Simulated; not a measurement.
# Charge state 0 of V_F in LiF (Fm-3m), part 2 of 2

Wanted: the geometry of V_F at charge 0 in LiF (Fm-3m), and the states that it brings. We take a cell of 32 host atoms with 1 F taken out.

Plane-wave PAW DFT, PBEsol; relaxation and single points of a defect supercell.

So far: The starting structure; Relaxation, PBEsol.

## 3. Levels and charges at this geometry

Level of this step: plane-wave PAW DFT, PBEsol; single point of a neutral defect supercell on the structure relaxed with PBEsol; PAW set soft_1.

The relaxed structure is kept and the sampling changed to a 2×2×2 shifted mesh. This run also reports how far each state near the gap is spread, and the spin density at the nuclei.

The sampling is now a 2×2×2 shifted mesh.

q0_M1.point/input.yaml reads:

```yaml
crystal:
  checkpoint: "../q0_M1.relax.run"
  host: checkpoint
basis:
  ecutwfc: 420
  xc_grid: 2
hamiltonian:
  xc: pbesol
  pseudopotentials: { kind: paw, paw: { folder: soft_1 }, xc_functional: pbe }
kpoints:
  mp_grid: { grid: [2, 2, 2], shift: [0.5, 0.5, 0.5] }
magnetization:
  spin_polarized: true
  initial_magnetization: 1
  spin_locking: { lock_magnetization: hard }
scf:
  occupations: { method: fermi_dirac, width: 0.01 }
  max_iter: 100
output:
  forces: true
  eigenvalues: true
  charged_corrections:
    epsilon: 2.09
    static_epsilon: 9.46
    defect_position: [0.5, 0.5, 0.5]
  eigenstates: { localisation: true }
  populations: true
  efg: {}
  band_densities: [{ bands: [v1, v1] }, { bands: [c1, c1] }]
  write_density: true
  write_potential: true
  volumetric_format: npy
checkpoint:
  read: "../q0_M1.relax.run"
  write: "../q0_M1.point.run"
  compress: false
  write_wavefunctions: false
  write_every: 100000
```

Run with:

```console
dft run input.yaml --threads 4 --pin off --max-ram 7536MiB --backend cpu --events-out ev --progress --plain --runs-dir out
```

Numbers of over 12 decimals in the logs are rounded to 6 here.

The program printed:

```text
[...]
crystal.checkpoint: the structure is that of <dir>, a `relax` run, at its step 4: its result, under pbesol at a charge of 0 e; 31 atoms read, 0 with a starting moment; crystal.structure_sha256 for this input is
[...]
Crystal: 31 atoms, lattice volume = 257.267 Å³
Basis set: ecut = 420 eV, 5017 PW (Γ), exchange–correlation on 96×96×96 points (8 copies of the dense FFT grid, shifted against one another)
Bands: 108, of which v1, the nominal top of the filled ones, is band 77 counted from 1 (76 counted from 0)
Symmetry: 1 space group operations
[...]
k-points: 4 of 8 (time reversal used)
[...]
Starting moments: Σ|m| = 1 μB on 31 of 31 sites; this step starts from the density that it was given
[...]
SCF iter   6: F=-15300.329661 eV  HF=-15300.329661 eV  |F-HF|=6.60e-10  |Δ(HF+E_count)|=   1.04e-8  Δρ=6.04e-7 (↑5.83e-7 ↓6.04e-7)  dr2=2.00e-9  dr2_m=1.85e-10  M=1.000 μB ∫|m|=1.008 μB  ethr=2.35e-11  ⟨swp⟩=5.9  Hψ=3307  notcnv=0
SCF 1 converged in 6 iterations: F = -15300.329661 eV  dr2 = 2.00e-9
[...]
SCF converged after 6 iterations
Stability checked in part: among states of this total moment the steps that led to this state did not find it unstable. No probe was made; neither looks for a lower state of another moment (fixed_total_moment; see scf.lower_state_search)
Magnetization: 1.0000 μB (77.0000 up, 76.0000 down)
Absolute magnetization: 1.0077 μB (∫|ρ↑−ρ↓|, with the PAW one-centre terms)
[...]
Per-site moments (μB) at R_I (Å): [(0.000303344, 0.825319), (0.000601526, 0.822742), (0.000304947, 0.825862), [... 28 left out ...]
Free energy (F): -15300.329661 eV
[...]
Internal energy: -15300.329661 eV  (E = F + TS)
E sigma→0 (E₀):  -15300.329661 eV
Fermi energy:    7.540849 (↑ 8.543107, ↓ 4.495708) eV
[...]
--- Forces (eV/Å), atoms counted from 1 ---
  atom   1  Li     0.00090233    -0.00607879    -0.00423390
  atom   2  Li     0.00029454    -0.00237360     0.00069485
  [... 3 atoms left out ...]
  atom   6  Li     0.00038608    -0.00004473    -0.01096561
  atom   7  Li     0.00041899    -0.01091149     0.00298947
  [... 2 atoms left out ...]
  atom  10  Li    -0.01027060    -0.00438828    -0.00024822
  [... 1 atom left out ...]
  atom  12  Li     0.01110581    -0.00015123     0.00313302
  [... 2 atoms left out ...]
  atom  15  Li    -0.00301244     0.00415773     0.00069965
  atom  16  Li    -0.00295726    -0.00009214     0.00938388
  [... 3 atoms left out ...]
  atom  20  F     -0.00286453     0.00209022     0.00058932
  atom  21  F      0.00249415     0.00237976     0.00354408
  [... 4 atoms left out ...]
  atom  26  F     -0.00035234     0.00087396     0.00091405
  [... 2 atoms left out ...]
  atom  29  F      0.00615010     0.00202708    -0.00092265
  [... 2 atoms left out ...]
  max |Σ_I F_I| component: 5.78e-7 eV/Å
--- PAW observables at the nuclei: V_zz in 10²¹ V/m², potentials from the cell's mean, atoms counted from 1 ---
  [... 10 lines on atoms farther from the defect left out ...]
  atom   6  Li V_zz =    -0.012258   η = 0.0144   by run symmetry: allowed
            electrostatic potential = -166.326525 V   contact ρ = 93.018915 e/Å³   contact ρ_s (e/Å³): all electrons +0.154818, valence +0.152125
  atom   7  Li V_zz =    -0.012482   η = 0.0422   by run symmetry: allowed
[...]
atom  10  Li V_zz =    -0.011721   η = 0.0094   by run symmetry: allowed
[...]
atom  12  Li V_zz =    -0.011907   η = 0.0480   by run symmetry: allowed
[...]
atom  15  Li V_zz =    -0.012181   η = 0.0639   by run symmetry: allowed
[...]
atom  16  Li V_zz =    -0.011632   η = 0.0308   by run symmetry: allowed
[...]
atom  20  F  V_zz =    -0.135435   η = 0.6395   by run symmetry: allowed
[...]
atom  21  F  V_zz =    -0.133673   η = 0.7006   by run symmetry: allowed
[...]
atom  26  F  V_zz =    -0.134857   η = 0.6920   by run symmetry: allowed
[...]
atom  29  F  V_zz =    -0.134965   η = 0.6326   by run symmetry: allowed
[...]
--- Band table (eV; the first three rows and the last of 8) ---
[...]
[... further k-points left out ...]
--- Löwdin populations: 31 sites ---
  site symbol       q [e]    m [muB]
     0     Li      2.2249     0.0043
     1     Li      2.2248     0.0035
  [... 3 atoms left out ...]
     5     Li      2.2973     0.1027
     6     Li      2.2973     0.1027
  [... 2 atoms left out ...]
     9     Li      2.2972     0.1026
  [... 1 atom left out ...]
    11     Li      2.2973     0.1027
  [... 2 atoms left out ...]
    14     Li      2.2967     0.1019
    15     Li      2.2971     0.1024
  [... 3 atoms left out ...]
    19      F      7.7226     0.0094
    20      F      7.7226     0.0094
  [... 4 atoms left out ...]
    25      F      7.7226     0.0094
  [... 2 atoms left out ...]
    28      F      7.7226     0.0094
  [... 2 atoms left out ...]
  spilling = 0.007355 (of n_electrons = 153.000000)
--- Band densities, each state counted as filled ---
  window                                       electrons  max residual (eV)  cut levels
  bands: [v1, v1]                    1.000000 + 1.000000             3.7e-4           0
  bands: [c1, c1]                    1.000000 + 1.000000             2.9e-4           1
```

The job ended after 17 s (4 threads of Arm Neoverse V1, shared host; peak memory 0.84 GiB).

Under PBEsol at a 2×2×2 shifted mesh the largest force component on this structure is 0.01 eV/Å.

From eigenstates.tsv, first k-point; energies on the run's zero. The participation number counts the atoms that a state is spread over, of 31; bands count from 0.

| spin | band | energy (eV) | occupation | participation | largest share on | share |
| --- | --- | --- | --- | --- | --- | --- |
| down | 70 | 0.423 | 1.00 | 13.7 | F26 | 0.11 |
| down | 71 | 0.538 | 1.00 | 15.0 | F19 | 0.10 |
| down | 72 | 0.538 | 1.00 | 15.0 | F17 | 0.11 |
| down | 73 | 0.547 | 1.00 | 14.5 | F25 | 0.10 |
| down | 74 | 0.547 | 1.00 | 14.4 | F19 | 0.09 |
| down | 75 | 0.548 | 1.00 | 14.4 | F19 | 0.09 |
| down | 76 | 8.438 | 0.00 | 10.9 | Li6 | 0.12 |
| down | 77 | 10.878 | 0.00 | 27.4 | F26 | 0.06 |
| down | 78 | 10.879 | 0.00 | 27.0 | F23 | 0.06 |
| down | 79 | 10.880 | 0.00 | 27.1 | F31 | 0.05 |
| down | 80 | 12.477 | 0.00 | 30.6 | Li11 | 0.04 |
| up | 71 | 0.528 | 1.00 | 15.0 | F19 | 0.10 |
| up | 72 | 0.528 | 1.00 | 15.0 | F17 | 0.12 |
| up | 73 | 0.537 | 1.00 | 14.5 | F25 | 0.10 |
| up | 74 | 0.538 | 1.00 | 14.4 | F19 | 0.09 |
| up | 75 | 0.538 | 1.00 | 14.4 | F17 | 0.10 |
| up | 76 | 6.626 | 1.00 | 9.6 | Li6 | 0.13 |
| up | 77 | 10.674 | 0.00 | 25.4 | Li15 | 0.08 |
| up | 78 | 10.675 | 0.00 | 25.4 | Li6 | 0.06 |
| up | 79 | 10.676 | 0.00 | 25.4 | Li12 | 0.06 |
| up | 80 | 12.065 | 0.00 | 16.0 | Li7 | 0.14 |
| up | 81 | 12.066 | 0.00 | 19.5 | Li6 | 0.11 |

Under PBEsol at the first k-point of a 2×2×2 shifted mesh, the highest filled state is spin up, spread over 10 of 31 atoms, and the lowest empty one, 1.81 eV above it, is spin down, spread over 11 of 31 atoms.

Valence electrons by atom (Löwdin), nearest atoms first, with the excess over far atoms of the same element, which can also hold differences between inequivalent host sites (the log counts sites from 0):

| atom | distance from the centre (Å) | electrons | excess |
| --- | --- | --- | --- |
| Li10 | 2.03 | 2.297 | 0.072 |
| Li15 | 2.03 | 2.297 | 0.072 |
| Li6 | 2.04 | 2.297 | 0.072 |
| Li16 | 2.04 | 2.297 | 0.072 |
| Li12 | 2.05 | 2.297 | 0.072 |
| Li7 | 2.05 | 2.297 | 0.072 |
| F29 | 2.83 | 7.723 | -0.001 |
| F26 | 2.84 | 7.723 | -0.001 |

The atoms' spheres hold 0.20 of the 1 μB, none over 0.02 μB.

Isotropic hyperfine couplings from the contact spin densities (Fermi contact term with core polarisation, no dipolar part), the largest:

| atom | isotope | distance from the centre (Å) | contact spin density (e/Å³) | A (MHz) |
| --- | --- | --- | --- | --- |
| F24 | 19F | 2.86 | 0.207 | 128.8 |
| F22 | 19F | 2.85 | 0.207 | 128.8 |
| F18 | 19F | 2.85 | 0.206 | 128.7 |
| F26 | 19F | 2.84 | 0.206 | 128.6 |
| F27 | 19F | 2.85 | 0.206 | 128.6 |
| F23 | 19F | 2.85 | 0.206 | 128.5 |
| F20 | 19F | 2.84 | 0.206 | 128.5 |
| F21 | 19F | 2.84 | 0.206 | 128.4 |
| F30 | 19F | 2.84 | 0.206 | 128.4 |
| F31 | 19F | 2.84 | 0.206 | 128.3 |

Spin density in the ac plane at fractional y = 0.500, through the centre, with atoms of Li and F within 0.45 Å of it.

Values in e/Å³, 10 rows by 16 columns, each cell a mean:
```
0.000 0.000 0.000 0.000 0.000 0.000 0.000 0.000 0.000 0.000 0.000 0.000 0.000 0.000 0.000 0.000
0.000 0.000 0.001 0.003 0.001 0.001 0.000 0.001 0.002 0.003 0.002 0.000 0.004 0.003 0.000 0.000
0.000 0.000 0.001 0.007 0.024 0.005 0.004 0.013 0.020 0.022 0.017 0.010 0.008 0.002 0.000 0.000
0.000 0.000 0.000 0.001 0.003 0.010 0.029 0.047 0.058 0.059 0.047 0.026 0.009 0.002 0.000 0.000
0.000 0.000 0.001 0.004 0.014 0.036 0.062 0.082 0.088 0.079 0.057 0.030 0.011 0.003 0.001 0.000
0.000 0.000 0.001 0.007 0.022 0.047 0.071 0.082 0.080 0.065 0.040 0.016 0.004 0.001 0.000 0.000
0.000 0.000 0.001 0.003 0.015 0.033 0.047 0.049 0.042 0.027 0.010 0.005 0.007 0.000 0.000 0.000
0.000 0.000 0.001 0.009 0.007 0.008 0.014 0.014 0.010 0.004 0.001 0.016 0.012 0.002 0.001 0.000
0.000 0.000 0.001 0.002 0.000 0.001 0.001 0.001 0.001 0.000 0.000 0.000 0.001 0.001 0.000 0.000
0.001 0.000 0.000 0.000 0.000 0.000 0.000 0.000 0.000 0.000 0.000 0.000 0.000 0.000 0.000 0.001
```
Columns run along a (6.9 Å), rows up along c (6.9 Å). Atoms in or near the plane, at fractional coordinates: Li at (0.00, 0.50), Li at (0.24, 0.24), Li at (0.50, 0.00), Li at (0.75, 0.76), F at (0.00, 0.00), F at (0.25, 0.75), F at (0.75, 0.25).

Electrostatic potential energy in the ac plane at fractional y = 0.500, through the centre, with atoms of Li and F within 0.45 Å of it. With pseudopotentials it is smooth inside the atoms' cores, unlike the true potential.

Values in eV, 10 rows by 16 columns, each cell a mean:
```
-21   0   7   7   7   6  -2 -16 -14   0   6   7   6   6  -3 -25
  7   7   7  -5 -17  -8   5   5   6   7   6  -3 -12  -6   4   6
  8   7  -5 -33 -34 -12   7   8   8   7  -1 -23 -28  -9   5   7
  2   3   2  -5   0   7   8   8   8   7   4  -2   0   5   7   5
-27 -11   4   7   8   8   8   9   9   9   8   8   8   7   2 -16
-15   0   6   7   7   7   8   9   9   8   8   8   8   6  -2 -17
  6   7   5  -3 -10  -3   5   8   8   8   7  -4 -15  -8   5   5
  8   6  -4 -25 -28  -7   5   8   8   8  -3 -33 -35 -14   7   8
  2   3   2  -4   0   6   7   5   2   3   3  -5  -1   7   7   6
-33 -18   6   7   7   7   1 -16 -26 -11   4   7   8   7   2 -23
```
Columns run along a (6.9 Å; values clipped at the 3rd and 97th percentile), rows up along c (6.9 Å). Atoms in or near the plane, at fractional coordinates: Li at (0.00, 0.50), Li at (0.24, 0.24), Li at (0.50, 0.00), Li at (0.75, 0.76), F at (0.00, 0.00), F at (0.25, 0.75), F at (0.75, 0.25).

Valence density in the ac plane at fractional y = 0.500, through the centre, with atoms of Li and F within 0.45 Å of it. It is the smooth field of the valence electrons, not physical close to the nuclei.

Ten steps, logarithmic in the rise over the least value, from '_' (0 e/Å³) to '@' (12 e/Å³), each cell a mean:
```
%%**::________..**##**..________--**@@
++--..__..::::..::--..__________::==**
::..__::==++==::..__________::::..::::
____::++%%%%**--..________==##**::____
____--##@@@@**--__________**%%##::____
__..--##%%##==..________..++**--______
__..::==++==..____________..__________
--::..::....________________________..
%%++..____________________________..**
%%++______________________________--##
++..__________________________....::**
__________________________..----::....
________::==::__________::==****==::__
______--##%%==________..==##@@%%++::__
______++%%##::________::++%%@@%%==..__
......--++--__________::==####++::____
====::..____________....::----..__..--
%%##==..________..++++::....____..--**
@@%%==..________++%%%%--________::++@@
```
Columns run along a (6.9 Å), rows up along c (6.9 Å). Atoms in or near the plane, at fractional coordinates: Li at (0.00, 0.50), Li at (0.24, 0.24), Li at (0.50, 0.00), Li at (0.75, 0.76), F at (0.00, 0.00), F at (0.25, 0.75), F at (0.75, 0.25).

## 4. Results

```json
{"charge": "0", "total moment": "1.00 μB, locked in the input", "energy gained in the first finished relaxation of this state as set up": "0.19 eV, from the randomly displaced start", "largest displacement from the ideal sites": "0.04 Å", "atoms nearest to the centre": "Li 2.03, Li 2.03, Li 2.04, Li 2.04, Li 2.05, Li 2.05 Å", "highest filled state at the first k-point": "spin up, spread over 10 of 31 atoms", "lowest empty state at the first k-point": "1.81 eV above it, spin down, spread over 11 of 31 atoms", "largest contact hyperfine coupling": "129 MHz (19F, F24)"}
```

In words: At charge 0 the cell relaxes by 0.19 eV from its start (a figure that depends in part on that start) in its first finished relaxation; after the last one (PBEsol) atoms stand up to 0.04 Å from the ideal sites; at the first k-point the highest filled state is spread over 10 of 31 atoms and the lowest empty one lies 1.81 eV above it. place-levels (PBEsol) holds charge 0 at 1 μB, and puts (+1/0) at 6.04 eV and (0/−1) at 7.48 eV above the valence top, with a gap of 9.06 eV. The energy fell by 0.191 eV from the randomly displaced start; against the sites as typed, Li15 ends farthest off, by 0.04 Å, once the mean shift is taken out. Limits: the images are only 6.9 Å apart; PBEsol makes the gap too small and tends to spread out bound carriers.

[Logs are printed without paths, hosts, clocks, repeated set-up lines and the standing remarks that a program may print on its own settings, such as how far it seeks lower states.]

[Hosts, paths, dates, database ids (printed as entryN), source tags and the programs' standing remarks are cut or masked in the printed files.]

[A defect's name tells the site on which it was built; relaxed atoms can leave that site.]

[For some hosts the program warned that the k-mesh of the response run may be too coarse for force constants and the static dielectric constant; such warnings are not shown here.]
